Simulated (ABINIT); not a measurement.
# InS (Pnnm): Bethe-Salpeter spectra with ABINIT, part 3 of 3

Aim: the absorption spectrum of InS (Pnnm) with electron-hole interaction, and what each part of the kernel does.

ABINIT 10.8.3; LDA and many-body steps on it, plane waves. Known limits of the many-body steps: not at the basis limit; no spin-orbit coupling; coarse k mesh; bindings not settled in the k mesh.

So far. Step 11 (Empty states on the mesh, 4×2×6 mesh, 76 bands): On this mesh the gap is 0.850 eV.

The database entry behind the starting cell differs from later determinations by our own check (old, unrefined inner coordinates), so it need not match the best structure at ambient conditions.

**13. Window without empty bands**

Level of this step: Bethe-Salpeter equation on LDA with a scissors shift, plane waves, norm-conserving pseudopotentials (ABINIT).

The input, run.abi:

```
acell 3*1.0 Angstrom
rprim 
  4.443000000000 0.000000000000 0.000000000000
  0.000000000000 10.642000000000 0.000000000000
  0.000000000000 0.000000000000 3.940000000000
ntypat 2
znucl 49 16
natom 8
typat 1 1 1 1 2 2 2 2
xred 
  0.125000000000 0.121000000000 0.000000000000
  0.875000000000 0.879000000000 0.000000000000
  0.625000000000 0.379000000000 0.500000000000
  0.375000000000 0.621000000000 0.500000000000
  0.995000000000 0.355000000000 0.000000000000
  0.005000000000 0.645000000000 0.000000000000
  0.495000000000 0.145000000000 0.500000000000
  0.505000000000 0.855000000000 0.500000000000
pp_dirpath "pseudos"
pseudos "In.upf, S.upf"
ecut 33
ngkpt 4 1 4
nshiftk 1
shiftk 0 0 0
kptopt 1
chksymbreak 0
istwfk *1
occopt 1
irdwfk 1
optdriver 99
bs_calctype 1
mbpt_sciss 0.833 eV
bs_loband 47
nband 54
bs_exchange_term 1
bs_coulomb_term 11
bs_coupling 0
bs_algorithm 1
bs_freq_mesh 0 6 0.05 eV
zcut 0.15 eV
ecuteps 3.5
ecutwfn 16.5
inclvkb 2
irdscr 1
indata_prefix "in"
outdata_prefix "out"
tmpdata_prefix "tmp"
```

On the command line:

```sh
$ OMP_NUM_THREADS=1 mpirun -n 4 abinit run.abi > log
```

Numbers of over 12 decimals in the logs are rounded to 6 here.

The log of the run:

```text
.Version 10.8.3 of ABINIT. v10.8.2 released Aug 2026.

 Symmetries : space group Pn n m (# 58); Bravais oP (primitive ortho.)
================================================================================
 Values of the parameters that define the memory need of the present run
     intxc =       0    ionmov =       0      iscf =       7    lmnmax =       6
     lnmax =       6     mgfft =      75  mpssoang =       3    mqgrid =    3678
     natom =       8  nloc_mem =       1    nspden =       1   nspinor =       1
    nsppol =       1      nsym =       8    n1xccc =    2501    ntypat =       2
    occopt =       1   xclevel =       1
-    mband =          54        mffmem =           1         mkmem =           3
       mpw =        4042          nfft =       72000          nkpt =           9
================================================================================
  Rough estimation (10% accuracy) of disk space for files :
================================================================================

--------------------------------------------------------------------------------
------------- Echo of variables that govern the present computation ------------
--------------------------------------------------------------------------------
 -outvars: echo values of preprocessed input variables --------
            acell      1.8897261259E+00  1.8897261259E+00  1.8897261259E+00 Bohr

     bs_algorithm           1
     bs_freq_mesh      0.00000000E+00  2.20495933E-01  1.83746611E-03 Hartree
        bs_loband          47
      chksymbreak           0
             ecut      1.65000000E+01 Hartree
          ecuteps      3.50000000E+00 Hartree
          ecutwfn      1.65000000E+01 Hartree
-          fftalg         312
           irdscr           1
[...]
- 49.00000  21.00000  180309                  znucl, zion, pspdat
12 -1012 2 -1 1894                            pspcod,pspxc,lmax,lloc,mmax
     nproj     2     2     2
  pspatm : epsatm=   33.93291270
         --- l  ekb(1:nproj) -->
[...]
pspatm: atomic psp has been read  and splines computed

- S Generated using ONCVPSP code by D. R. Hamann
- 16.00000   6.00000  180309                  znucl, zion, pspdat
12 -1012 2 -1 1132                            pspcod,pspxc,lmax,lloc,mmax
     nproj     2     2     2
  pspatm : epsatm=    8.64647033
         --- l  ekb(1:nproj) -->
[...]
1    3.264508    0.889325
             2   -2.858321   -0.603195
 pspatm: atomic psp has been read  and splines computed

   1.83942935E+04                                ecore*ucvol(ha*bohr**3)
--------------------------------------------------------------------------------

 ==== K-mesh for the wavefunctions ====
 Number of points in the irreducible wedge :     9
 Reduced coordinates and weights :

     1)     0.00000000E+00  0.00000000E+00  0.00000000E+00       0.06250
     2)     2.50000000E-01  0.00000000E+00  0.00000000E+00       0.12500
     3)     5.00000000E-01  0.00000000E+00  0.00000000E+00       0.06250
[...]
Together with  8 symmetry operations and time-reversal symmetry
 yields    16 points in the full Brillouin Zone.

 ==== Q-mesh for the screening function ====
 Number of points in the irreducible wedge :     9
 Reduced coordinates and weights :

[...]
8)     2.50000000E-01  0.00000000E+00  5.00000000E-01       0.12500
     9)     5.00000000E-01  0.00000000E+00  5.00000000E-01       0.06250

 Together with  8 symmetry operations and time-reversal symmetry
 yields    16 points in the full Brillouin Zone.

--- !ERROR
message: |
    BSp%nbnds cannot be smaller than homo
    while BSp%nbnds = 54 and Dtset%nelect =   108.00

--- !ERROR
message: |
    BSp%nbnds cannot be smaller than homo
    while BSp%nbnds = 54 and Dtset%nelect =   108.00

--- from the log ---
BSp%nbnds cannot be smaller than homo
    while BSp%nbnds = 54 and Dtset%nelect =   108.00
```

Wall time 2.5 s (4 MPI ranks of Arm Neoverse V1, shared host); peak memory 0.06 GiB.

The run stopped with an error after 2.5 s.

The program's words: BSp%nbnds cannot be smaller than homo while BSp%nbnds = 54 and Dtset%nelect =   108.00

The fault put into this input: window without empty bands.

**14. The runs together**

Times are wall times on 4 MPI ranks of Arm Neoverse V1, shared host, good to a factor of about two.

```csv
run,mesh,transitions,broadening (eV),direct gap (eV),lowest state (eV),binding (eV),mesh cell's term (eV),tallest peak (eV),height,time
excitons,4×1×4,2496,0.15,2.885,2.605,0.279,0.336,4.15,15.8,4.7 min
triplet (no exchange term),4×1×4,1280,0.15,2.885,2.550,0.334,0.336,-,-,81 s
beyond Tamm-Dancoff,4×1×4,1152,0.15,2.885,2.610,0.275,0.336,4.15,14.9,2.7 min
model screening,4×1×4,2496,0.15,2.885,-,-,0.336,4.15,15.8,3.7 min
"denser, shifted k mesh (4×2×4)",4×2×4,4992,0.15,2.349,-,-,0.267,2.95,16.7,13 min
"denser, shifted k mesh (4×2×6)",4×2×6,6912,0.15,2.320,-,-,0.233,3.00,17.3,24 min
```

**15. Results**

```
excitons                       : lowest state 2.605 eV (not settled in the k mesh)
triplet (no exchange term)     : lowest state 2.550 eV (not settled in the k mesh)
beyond Tamm-Dancoff            : lowest state 2.610 eV (not settled in the k mesh)
model screening                : tallest peak 4.2 eV
denser, shifted k mesh (4×2×4) : tallest peak 3.0 eV
denser, shifted k mesh (4×2×6) : tallest peak 3.0 eV
```

What this shows: On the 4×1×4 mesh the lowest exciton lies at 2.605 eV, 0.279 eV below the direct gap; one cell of the mesh carries a screened Coulomb term of 0.34 eV by a cubic estimate, rough for this lattice, so this binding is not shown settled. Triplet (no exchange term), against «excitons (4×1×4)»: the lowest state moves by −0.055 eV (keys changed: bs_loband, nband, bs_exchange_term and bs_freq_mesh). Triplets are dark. Beyond Tamm-Dancoff, against «excitons (4×1×4)»: the lowest state stays within 0.01 eV (keys changed: bs_loband, nband, bs_coupling and bs_freq_mesh). Model screening, against «excitons (4×1×4)»: the tallest peak stays (keys changed: bs_coulomb_term, bs_algorithm, irdscr, mdf_epsinf, irdden, bs_haydock_niter and bs_haydock_tol). Denser, shifted k mesh (4×2×4), against «model screening (4×1×4)»: the tallest peak goes from 4.15 eV to 2.95 eV (keys changed: ngkpt, shiftk, kptopt, bs_freq_mesh and ecuteps). Denser, shifted k mesh (4×2×6), against «denser, shifted k mesh (4×2×4)»: the tallest peak goes from 2.95 eV to 3.00 eV (keys changed: ngkpt, bs_loband and the band window). For «beyond Tamm-Dancoff» the program prints the energy to 0.01 eV alone, so further digits and smaller shifts mean nothing. A rigid shift treats all transitions alike. In the G0W0 table the openings from the upper filled bands to the empty bands at the same k run from +0.78 to +1.08 eV (median +0.81), where the shift is +0.83 eV, so peaks stand off by such differences. Lines within a few meV of each other can be one level split by numerical noise, or distinct levels. Screening is static and electronic alone, and only transitions inside the band window count. The 4×1×4 mesh is coarse for this cell, which bears on the long-range parts of exchange and screening. The many-body steps are scalar-relativistic: spin-orbit coupling is not in them.

[Paths, hosts, dates, memory and timing lines, banners, echoed tables and standing remarks are left out of the program output.]

[Logs are printed without paths, hosts, clocks, repeated set-up lines and the standing remarks that a program may print on its own settings, such as how far it seeks lower states.]

[Runs of the session that timed out or met a known fault of the program may be left out.]

[Hosts, paths, dates, database ids (printed as entryN), source tags and the programs' standing remarks are cut or masked in the printed files.]

[G0W0 gaps are taken among the corrected bands and points alone; a level outside them can change the order at an edge.]

[Where the unnamed code stands beside ABINIT at settings called matched, ABINIT's density can come from a denser mesh and the files from another edition; pairs whose starting gaps differed by over 0.03 eV were left out, so agreement reads better than it is.]
